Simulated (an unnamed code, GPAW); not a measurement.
# Optical spectrum of Au3IO (model structure), level by level

Settings are changed, step by step, from a base run on Au3IO (model structure). The structure is a model built here, which may or may not match a known phase. It was built so: All Ag replaced by Au and S replaced by O in the R3 structure of Ag3SI. The cell is first relaxed with the unnamed code.

Method: DFT, PBE, plane-wave PAW (GPAW data sets), scalar-relativistic, RPA, optical limit, in GPAW 26.7.0.

**1. Starting point**

It takes space group R3 (No. 146, trigonal). The conventional cell has a = 6.281 Å, b = 6.281 Å, c = 7.693 Å, α = 90.00°, β = 90.00°, γ = 120.00°. Nearest to Au lie 2 O at 2.30 to 2.32 Å and 4 Au at 2.75 to 2.84 Å and 4 I at 2.76 to 3.56 Å. I has 12 Au at 2.76 to 3.56 Å nearest. Nearest to O lie 6 Au at 2.30 to 2.32 Å. All Ag replaced by Au and S replaced by O in the R3 structure of Ag3SI. Farther neighbours and most contacts between anions are not listed.

**2. Relaxation**

The structure was built or cut out here, so it is relaxed before any spectrum is computed.

This step: DFT, PBE, plane-wave PAW, default files, scalar-relativistic, relaxation (unnamed code).

File input.yaml:

```yaml
crystal:
  lattice:
    - [3.14060247, 1.81322768, 2.56429118]
    - [-3.14060247, 1.81322768, 2.56429118]
    - [0.0, -3.62645536, 2.56429118]
  atoms:
    - { symbol: Au, position: [0.8895, 0.0175, 0.53] }
    - { symbol: Au, position: [0.0175, 0.53, 0.8895] }
    - { symbol: Au, position: [0.53, 0.8895, 0.0175] }
    - { symbol: I, position: [0.5, 0.5, 0.5] }
    - { symbol: O, position: [0.0319, 0.0319, 0.0319] }
kpoints:
  mp_grid: { grid: [5, 5, 5] }
scf:
  occupations: { method: fermi_dirac, width: 0.05 }
hamiltonian:
  xc: pbe
output:
  forces: true
  stress: true
relax:
  f_tol: 0.02
  max_steps: 50
  cell: {}
```

Launch:

```bash
> dft run input.yaml --threads 1 --pin off --max-ram 4096MiB --backend cpu --events-out ev --progress --plain --runs-dir out
```

Numbers of over 12 decimals in the logs are rounded to 6 here.

The program printed:

```text
Engine: dft, aarch64-unknown-linux-gnu
Pseudopotentials: kind: paw
Pseudopotential: Au, paw, valence charge 19, recommended cutoff 420 eV (normal), Au.paw
Pseudopotential: I, paw, valence charge 17, recommended cutoff 420 eV (normal), I.paw
Pseudopotential: O, paw, valence charge 6, recommended cutoff 420 eV (normal), O.paw
Functional definition: PBE
  parameter kappa = 0.804
[...]
cell:  # Å, volume = 119.6172 Å³
    - [3.686558, 2.128435, 2.540744]
    - [-3.686558, 2.128435, 2.540744]
    - [-5.848992059061106e-18, -4.256870, 2.540744]
  atoms:
    - { symbol: Au, position: [0.918439, -0.081565, 0.366849] }
    - { symbol: Au, position: [-0.081565, 0.366849, 0.918439] }
    - { symbol: Au, position: [0.366849, 0.918439, -0.081565] }
    - { symbol: I, position: [0.593294, 0.593294, 0.593294] }
    - { symbol: O, position: [0.171883, 0.171883, 0.171883] }
[key lines of the parts left out:]
SCF converged after 6 iterations
Free energy (F): -47525.562029 eV
Fermi energy:    10.763543 eV
P = ⅓ Tr σ = 0.0306 GPa (0.306 kbar)
```

It took 4.7 min on 1 thread of Arm Neoverse V2, shared host; peak memory 0.4 GiB.

The steps of the relaxation (22 of 32):

```csv
step,energy less that of the first step (eV),largest force component (eV/Å),pressure (GPa),volume (Å³)
1,0.0000,1.8692,20.57,87.62
2,-0.9947,0.5065,0.36,100.30
4,-1.1080,0.3634,0.08,100.06
5,-1.1684,0.2644,0.98,99.76
7,-1.2207,0.1153,-1.78,104.64
8,-1.2394,0.2469,0.08,103.13
10,-1.3363,0.4563,0.44,100.34
11,-1.5658,0.7959,-0.34,99.72
13,-1.8755,0.4293,0.03,98.86
14,-1.6355,1.7210,6.11,95.82
16,-1.9090,0.1970,1.59,99.18
17,-1.9191,0.1425,1.39,99.89
19,-2.1653,0.6450,1.63,107.02
20,-2.4964,0.1749,1.59,111.91
22,-2.5620,0.2510,-0.31,115.88
23,-2.5903,0.1699,0.49,115.84
25,-2.6049,0.0089,0.01,114.93
26*,-2.7472,0.0027,1.76,114.93
28,-2.7902,0.0391,-0.10,119.96
29,-2.7906,0.0113,-0.02,119.84
31,-2.7972,0.0088,0.03,119.62
32*,-2.7969,0.0088,0.03,119.62
```

Relaxation steps marked * repeat the geometry before them on a plane-wave basis chosen anew for their cell, so energy and pressure can jump there. Other such steps can lie between the rows shown. Relaxation steps 14, 21 were tried and not accepted.

Forces are held to the 3 operations that the run works with; a distortion that breaks them can't arise in this run.

```csv
cell as run,before,after,change
a (Å),4.441,4.957,+11.6 %
b (Å),4.441,4.957,+11.6 %
c (Å),4.441,4.957,+11.6 %
α (°),90.00,96.08,+6.8 %
β (°),90.00,96.08,+6.8 %
γ (°),90.00,96.08,+6.8 %
volume (Å³/atom),17.52,23.92,+36.5 %
```

The atoms that moved most (Å, as changes of fractional coordinates times the final cell):

```csv
atom,dx,dy,dz,length
O5,0.000,0.000,1.067,1.067
Au2,0.236,-0.681,-0.593,0.933
Au3,-0.708,0.136,-0.593,0.933
Au1,0.472,0.545,-0.593,0.933
I4,0.000,0.000,0.711,0.711
```

Final coordinates:

```
Au I O
1.0
     3.68656    2.12844    2.54074
    -3.68656    2.12844    2.54074
     0.00000   -4.25687    2.54074
Au I O
3 1 1
Direct
  0.91844 0.91844 0.36685
  0.91844 0.36685 0.91844
  0.36685 0.91844 0.91844
  0.59329 0.59329 0.59329
  0.17188 0.17188 0.17188
```

The relaxation ends with a largest force component of 0.0088 eV/Å and a pressure of 0.03 GPa.

**3. Ground state**

First the ground state: is it a metal or has it a gap?

This step: DFT, PBE, plane-wave PAW (GPAW data sets), scalar-relativistic, ground state (GPAW 26.7.0).

File gs.py:

```python
from ase import Atoms
from ase.dft.bandgap import bandgap
from gpaw import GPAW, PW, FermiDirac

atoms = Atoms(['Au', 'Au', 'Au', 'I', 'O'],
              cell=[[3.68655788, 2.12843518, 2.54074417],
                    [-3.68655788, 2.12843518, 2.54074417],
                    [0.00000000, -4.25687037, 2.54074417]],
              scaled_positions=[[0.91843890, 0.91843521, 0.36684888],
                                [0.91843521, 0.36684888, 0.91843890],
                                [0.36684888, 0.91843890, 0.91843521],
                                [0.59329429, 0.59329429, 0.59329429],
                                [0.17188272, 0.17188272, 0.17188272]],
              pbc=[True, True, True])
atoms.calc = GPAW(mode=PW(400), xc='PBE', kpts={'size': (5, 5, 5), 'gamma': True},
                  occupations=FermiDirac(0.05), maxiter=150, txt='gs.txt')
print('energy (eV)', atoms.get_potential_energy())
print('Fermi level (eV)', atoms.calc.get_fermi_level())
print('valence electrons', atoms.calc.get_number_of_electrons())
print('gap (eV)', bandgap(atoms.calc, output=None)[0])
print('direct gap (eV)', bandgap(atoms.calc, direct=True, output=None)[0])
atoms.calc.write('gs.gpw')
```

Launch:

```bash
> OMP_NUM_THREADS=1 python gs.py
```

The program printed:

```text
__  _  _
 | _ |_)|_||  |
 |__||  | ||/\| - 26.7.0

Versions:
  Python: 3.12.14
  ASE:    3.29.0
  Numpy:  2.5.5
  Scipy:  1.18.1
  Libxc:  7.0.0

Input parameters:
  mode=PW(ecut=400.0),
  kpts=MonkhorstPack(size=(5, 5, 5), gamma=True),
  maxiter=150,
  occupations=Occupations(name='fermi-dirac', width=0.05, fixmagmom=False),
  xc=XC(name='PBE')

Diagonalizing LCAO Hamiltonian
Converting LCAO to pw mode

[...]
|         15 |         2.079 |     2.000 |
|         16 |         2.216 |     2.000 |
[...]
|         30 |        13.661 |     0.000 |
|         31 |        13.732 |     0.000 |

Gap: 1.362 eV
Transition (v -> c):
  (s=0, k=0, n=22, [0.00, 0.00, 0.00]) -> (s=0, k=0, n=23, [0.00, 0.00, 0.00])
No difference between direct/indirect transitions

--- standard output ---
energy (eV) -13.782625
Fermi level (eV) 5.238550
valence electrons 46.0
gap (eV) 1.362188
direct gap (eV) 1.362188
[key lines of the parts left out:]
Converged in 10 steps
Free energy:     -13.782625
dipole moment: (0.000000, -0.000002, 29.804191)  # |e|*Ang
```

This step gave:

| Property | Result |
| --- | --- |
| energy | -13.78 eV |
| Fermi energy | 5.239 eV |
| gap on the k-mesh | 1.362 eV |
| direct gap on the mesh | 1.362 eV |
| electrons | 46 |

There is a gap, 1.36 eV on this mesh (points off the mesh can give less), so no carriers' term is needed.

**4. Bands for the response**

The response needs many more empty bands than the density does.

This step: DFT, PBE, plane-wave PAW (GPAW data sets), scalar-relativistic, bands at fixed density (GPAW 26.7.0).

File nscf.py:

```python
from ase.dft.bandgap import bandgap
from gpaw import GPAW, FermiDirac

calc = GPAW('gs.gpw').fixed_density(kpts={'size': (6, 6, 6), 'gamma': True}, nbands=53, convergence={'bands': 47},
                                    occupations=FermiDirac(0.001), txt='nscf.txt')
print('gap (eV)', bandgap(calc, output=None)[0])
print('direct gap (eV)', bandgap(calc, direct=True, output=None)[0])
calc.write('full.gpw', mode='all')
```

Launch:

```bash
> OMP_NUM_THREADS=1 python nscf.py
```

The program printed:

```text
Diagonalizing LCAO Hamiltonian
Converting LCAO to pw mode
convergence criteria:
- Maximum integral of absolute [eigenst]ate change: 4e-08 eV^2 / valence electron
maximum number of iterations: 150

SCF iterations
|iter     |      energy | eigst |  dens |
|iter:   1||             | +2.72 |       |
|iter:   2||             | +1.62 |       |
|iter:   3||             | +0.67 |       |
[...]
|iter:  12||             | -6.46 |       |
|iter:  13||             | -7.02 |       |
|iter:  14||             | -7.57c|       |
SCF steps: 14
  __  _  _
 | _ |_)|_||  |
 |__||  | ||/\| - 26.7.0

Versions:
  Python: 3.12.14
  ASE:    3.29.0
  Numpy:  2.5.5
  Scipy:  1.18.1
  Libxc:  7.0.0

Input parameters:
  mode=PW(ecut=400.0),
  convergence={'bands': 47},
  gpts=array([24, 24, 24]),
  kpts=MonkhorstPack(size=(6, 6, 6), gamma=True),
  maxiter=150,
  nbands=53,
  occupations=Occupations(name='fermi-dirac', width=0.001, fixmagmom=False),
  parallel={},
  xc=XC(name='PBE')

--- standard output ---
gap (eV) 1.301819
direct gap (eV) 1.362188
```

Read-outs, printed or worked out from the files:

```
gap on the k-mesh : 1.302 eV
```

**5. Dielectric function, RPA**

Local fields let the induced charge screen the field inside the cell, which as a rule lowers ε, most along directions where the density is uneven.

This step: DFT, PBE, plane-wave PAW (GPAW data sets), scalar-relativistic, RPA, optical limit (GPAW 26.7.0).

File df.py:

```python
from gpaw.response.df import DielectricFunction

df = DielectricFunction('full.gpw', frequencies={'type': 'nonlinear', 'domega0': 0.03, 'omega2': 8},
                        ecut=30,
                        eta=0.05,
                        nbands=47,
                        txt='df.txt')
for direction in ['x', 'z']:
    df.get_dielectric_function(xc='RPA', direction=direction, filename=f'df_{direction}.csv')
```

Launch:

```bash
> OMP_NUM_THREADS=1 python df.py
```

The program printed:

```text
Using integrator: PointIntegrator
NonLinearFrequencyDescriptor(from 0.000 to 37.778 eV, 427 points)
Nonperiodic BCs:  [False False False]
Using integrator: PointIntegrator
NonLinearFrequencyDescriptor(from 0.000 to 37.778 eV, 427 points)
Nonperiodic BCs:  [False False False]

Calculating chi0 body with:
    Ground state adapter containing:
    Number of spins: 1
    Number of kpoints: 216
    Number of irreducible kpoints: 112
    Number of completely occupied states: 23
    Number of partially occupied states: 23

    Linear response parametrization:
    q_c: [0.0, 0.0, 0.0]
[...]
Calculating chi0 optical extensions with:
    Ground state adapter containing:
    Number of spins: 1
    Number of kpoints: 216
    Number of irreducible kpoints: 112
    Number of completely occupied states: 23
    Number of partially occupied states: 23

    Linear response parametrization:
    Number of frequency points: 427
    Planewave cutoff: 30.0
    Number of bands: 47
    Number of planewaves: 45
    Broadening (eta): 0.05
Integrating chi0 head and wings.

Symmetries of q_c:
    Direct symmetries (Uq -> q): 1
    Indirect symmetries (TUq -> q): 1
In total 2 allowed symmetries.

112 groups of equivalent kpoints. 48.148148% reduction.

Integral kind: spectral function wings
```

This step gave:

| Quantity | Value |
| --- | --- |
| electronic dielectric constant ε∞, mean over x, y and z (by symmetry where fewer were run) | 7.586 |

The Im ε has structure finer than the step of the table below, so its rows give means over 0.25 eV, whole bins alone (the curve runs from 0 to 13.7 eV). Peaks (eV: height): E ∥ x 1.949: 4.60, 2.356: 5.42, 3.139: 13.0, 3.893: 11.7, 4.516: 9.70, 6.334: 5.66; E ∥ z 1.949: 3.77, 2.356: 7.83, 2.663: 7.87, 3.220: 13.3, 3.594: 11.5, 4.425: 8.85, 5.029: 6.80.

Sum at mesh points, not converged in k; values under the direct gap are tails of Lorentzian lines. Im ε against photon energy; means over each step:

```csv
photon energy (eV),E ∥ x,E ∥ z
0.25,0.0143,0.0133
0.50,0.0304,0.0281
0.75,0.0509,0.0471
1.00,0.0819,0.0751
1.25,0.147,0.128
1.50,0.574,0.332
1.75,1.77,1.94
2.00,3.58,2.67
2.25,3.62,4.26
2.50,4.77,6.30
2.75,4.18,5.15
3.00,8.76,6.72
3.25,10.4,11.3
3.50,9.41,10.3
3.75,9.80,8.13
4.00,10.1,4.69
4.25,8.54,5.46
4.50,9.19,8.02
4.75,8.20,5.48
5.00,6.95,5.62
5.25,6.74,4.79
5.50,5.09,2.98
5.75,5.05,2.81
6.00,4.07,3.00
6.25,5.34,2.89
6.50,4.29,3.10
6.75,4.15,2.69
7.00,3.47,2.15
7.25,3.71,2.09
7.50,4.13,1.89
7.75,3.87,1.80
8.00,3.62,2.04
8.25,2.89,2.00
8.50,2.32,1.74
8.75,2.40,1.55
9.00,2.19,1.68
9.25,2.14,2.00
9.50,1.63,1.84
9.75,1.55,2.22
10.00,1.54,2.10
10.25,1.47,2.06
10.50,1.40,1.71
10.75,1.40,1.55
11.00,1.43,1.65
11.25,1.34,1.52
11.50,1.42,1.52
11.75,1.25,1.71
12.00,1.26,1.48
12.25,1.38,1.64
12.50,1.35,1.76
12.75,1.14,1.64
13.00,1.17,1.58
13.25,1.11,1.36
13.50,1.17,1.51
```

**6. Local-field cutoff, 130 eV**

The size of the dielectric matrix is changed.

File df.py:

```python
from gpaw.response.df import DielectricFunction

df = DielectricFunction('full.gpw', frequencies={'type': 'nonlinear', 'domega0': 0.03, 'omega2': 8},
                        ecut=130,
                        eta=0.05,
                        nbands=47,
                        txt='df.txt')
for direction in ['z']:
    df.get_dielectric_function(xc='RPA', direction=direction, filename=f'df_{direction}.csv')
```

Launch:

```bash
> OMP_NUM_THREADS=1 python df.py
```

The program printed:

```text
Using integrator: PointIntegrator
NonLinearFrequencyDescriptor(from 0.000 to 37.778 eV, 427 points)
Nonperiodic BCs:  [False False False]
Using integrator: PointIntegrator
NonLinearFrequencyDescriptor(from 0.000 to 37.778 eV, 427 points)
Nonperiodic BCs:  [False False False]

Calculating chi0 body with:
    Ground state adapter containing:
    Number of spins: 1
    Number of kpoints: 216
    Number of irreducible kpoints: 112
    Number of completely occupied states: 23
    Number of partially occupied states: 23

    Linear response parametrization:
    q_c: [0.0, 0.0, 0.0]
[...]
Calculating chi0 optical extensions with:
    Ground state adapter containing:
    Number of spins: 1
    Number of kpoints: 216
    Number of irreducible kpoints: 112
    Number of completely occupied states: 23
    Number of partially occupied states: 23

    Linear response parametrization:
    Number of frequency points: 427
    Planewave cutoff: 130.0
    Number of bands: 47
    Number of planewaves: 401
    Broadening (eta): 0.05
Integrating chi0 head and wings.

Symmetries of q_c:
    Direct symmetries (Uq -> q): 1
    Indirect symmetries (TUq -> q): 1
In total 2 allowed symmetries.

112 groups of equivalent kpoints. 48.148148% reduction.

Integral kind: spectral function wings
```

Read-outs, printed or worked out from the files:

- electronic dielectric constant ε∞ along z: 6.849

The Im ε has structure finer than the step of the table below, so its rows give means over 0.5 eV, whole bins alone (the curve runs from 0 to 13.7 eV). Peaks (eV: height): base run 1.95: 3.77, 2.36: 7.83, 2.66: 7.87, 3.22: 13.3, 3.59: 11.5, 4.42: 8.85, 5.03: 6.80; local-field cutoff, 130 eV 1.95: 3.67, 2.36: 7.33, 2.66: 7.60, 3.22: 13.0, 3.59: 11.2, 4.42: 8.62, 5.08: 6.75.

The runs together. Im ε against photon energy; means over each step:

```csv
photon energy (eV),base run,"local-field cutoff, 130 eV"
0.5,0.0286,0.0275
1.0,0.0778,0.0747
1.5,0.534,0.507
2.0,2.49,2.40
2.5,6.35,6.02
3.0,7.40,6.97
3.5,10.1,9.90
4.0,5.13,5.07
4.5,7.26,7.19
5.0,5.29,5.29
5.5,3.25,3.27
6.0,2.97,2.96
6.5,2.92,2.93
7.0,2.29,2.34
7.5,1.88,1.92
8.0,2.01,2.03
8.5,1.75,1.78
9.0,1.71,1.69
9.5,1.98,1.97
10.0,2.13,2.17
10.5,1.74,1.78
11.0,1.60,1.59
11.5,1.57,1.55
12.0,1.56,1.55
12.5,1.72,1.70
13.0,1.55,1.54
```

ε∞ along z goes from 6.98 to 6.85.

**7. ALDA kernel**

The adiabatic LDA kernel adds short-range exchange and correlation to the response; in crystals it binds no excitons.

This step: DFT, PBE, plane-wave PAW (GPAW data sets), scalar-relativistic, linear-response TDDFT with the ALDA kernel, optical limit (GPAW 26.7.0).

File df.py:

```python
from gpaw.response.df import DielectricFunction

df = DielectricFunction('full.gpw', frequencies={'type': 'nonlinear', 'domega0': 0.03, 'omega2': 8},
                        ecut=30,
                        eta=0.05,
                        nbands=47,
                        txt='df.txt')
for direction in ['x']:
    df.get_dielectric_function(xc='ALDA', direction=direction, filename=f'df_{direction}.csv')
```

Launch:

```bash
> OMP_NUM_THREADS=1 python df.py
```

The program printed:

```text
Using integrator: PointIntegrator
NonLinearFrequencyDescriptor(from 0.000 to 37.778 eV, 427 points)
Nonperiodic BCs:  [False False False]
Using integrator: PointIntegrator
NonLinearFrequencyDescriptor(from 0.000 to 37.778 eV, 427 points)
Nonperiodic BCs:  [False False False]

Calculating chi0 body with:
    Ground state adapter containing:
    Number of spins: 1
    Number of kpoints: 216
    Number of irreducible kpoints: 112
    Number of completely occupied states: 23
    Number of partially occupied states: 23

    Linear response parametrization:
    q_c: [0.0, 0.0, 0.0]
[...]
Calculating chi0 optical extensions with:
    Ground state adapter containing:
    Number of spins: 1
    Number of kpoints: 216
    Number of irreducible kpoints: 112
    Number of completely occupied states: 23
    Number of partially occupied states: 23

    Linear response parametrization:
    Number of frequency points: 427
    Planewave cutoff: 30.0
    Number of bands: 47
    Number of planewaves: 45
    Broadening (eta): 0.05
Integrating chi0 head and wings.

Symmetries of q_c:
    Direct symmetries (Uq -> q): 1
    Indirect symmetries (TUq -> q): 1
In total 2 allowed symmetries.

112 groups of equivalent kpoints. 48.148148% reduction.

Integral kind: spectral function wings
```

Read-outs, printed or worked out from the files:

- electronic dielectric constant ε∞ along x: 8.090

The Im ε has structure finer than the step of the table below, so its rows give means over 0.5 eV, whole bins alone (the curve runs from 0 to 13.7 eV). Peaks (eV: height): base run 1.95: 4.60, 2.36: 5.42, 3.14: 13.0, 3.89: 11.7, 4.52: 9.70, 6.33: 5.66; ALDA kernel 1.95: 4.73, 2.36: 5.61, 3.14: 13.6, 3.89: 12.0, 4.52: 9.91, 6.28: 5.82.

The runs together. Table of Im ε by photon energy; means over each step:

```csv
photon energy (eV),base run,ALDA kernel
0.5,0.0310,0.0320
1.0,0.0854,0.0883
1.5,0.579,0.599
2.0,3.09,3.19
2.5,4.63,4.79
3.0,8.25,8.59
3.5,9.39,9.70
4.0,9.85,10.1
4.5,8.73,8.95
5.0,7.25,7.45
5.5,5.40,5.56
6.0,4.56,4.71
6.5,4.59,4.72
7.0,3.65,3.75
7.5,3.99,4.18
8.0,3.56,3.64
8.5,2.43,2.49
9.0,2.25,2.31
9.5,1.71,1.75
10.0,1.53,1.59
10.5,1.42,1.48
11.0,1.39,1.45
11.5,1.36,1.40
12.0,1.27,1.33
12.5,1.33,1.37
13.0,1.14,1.18
```

ε∞ along x goes from 7.89 to 8.09.

[end of part 1 of 2]

[Machine, clock and banner lines and Python warnings are left out of the logs.]

[Logs are printed without paths, hosts, clocks, repeated set-up lines and the standing remarks that a program may print on its own settings, such as how far it seeks lower states.]

[Hosts, paths, dates, database ids (printed as entryN), source tags and the programs' standing remarks are cut or masked in the printed files.]
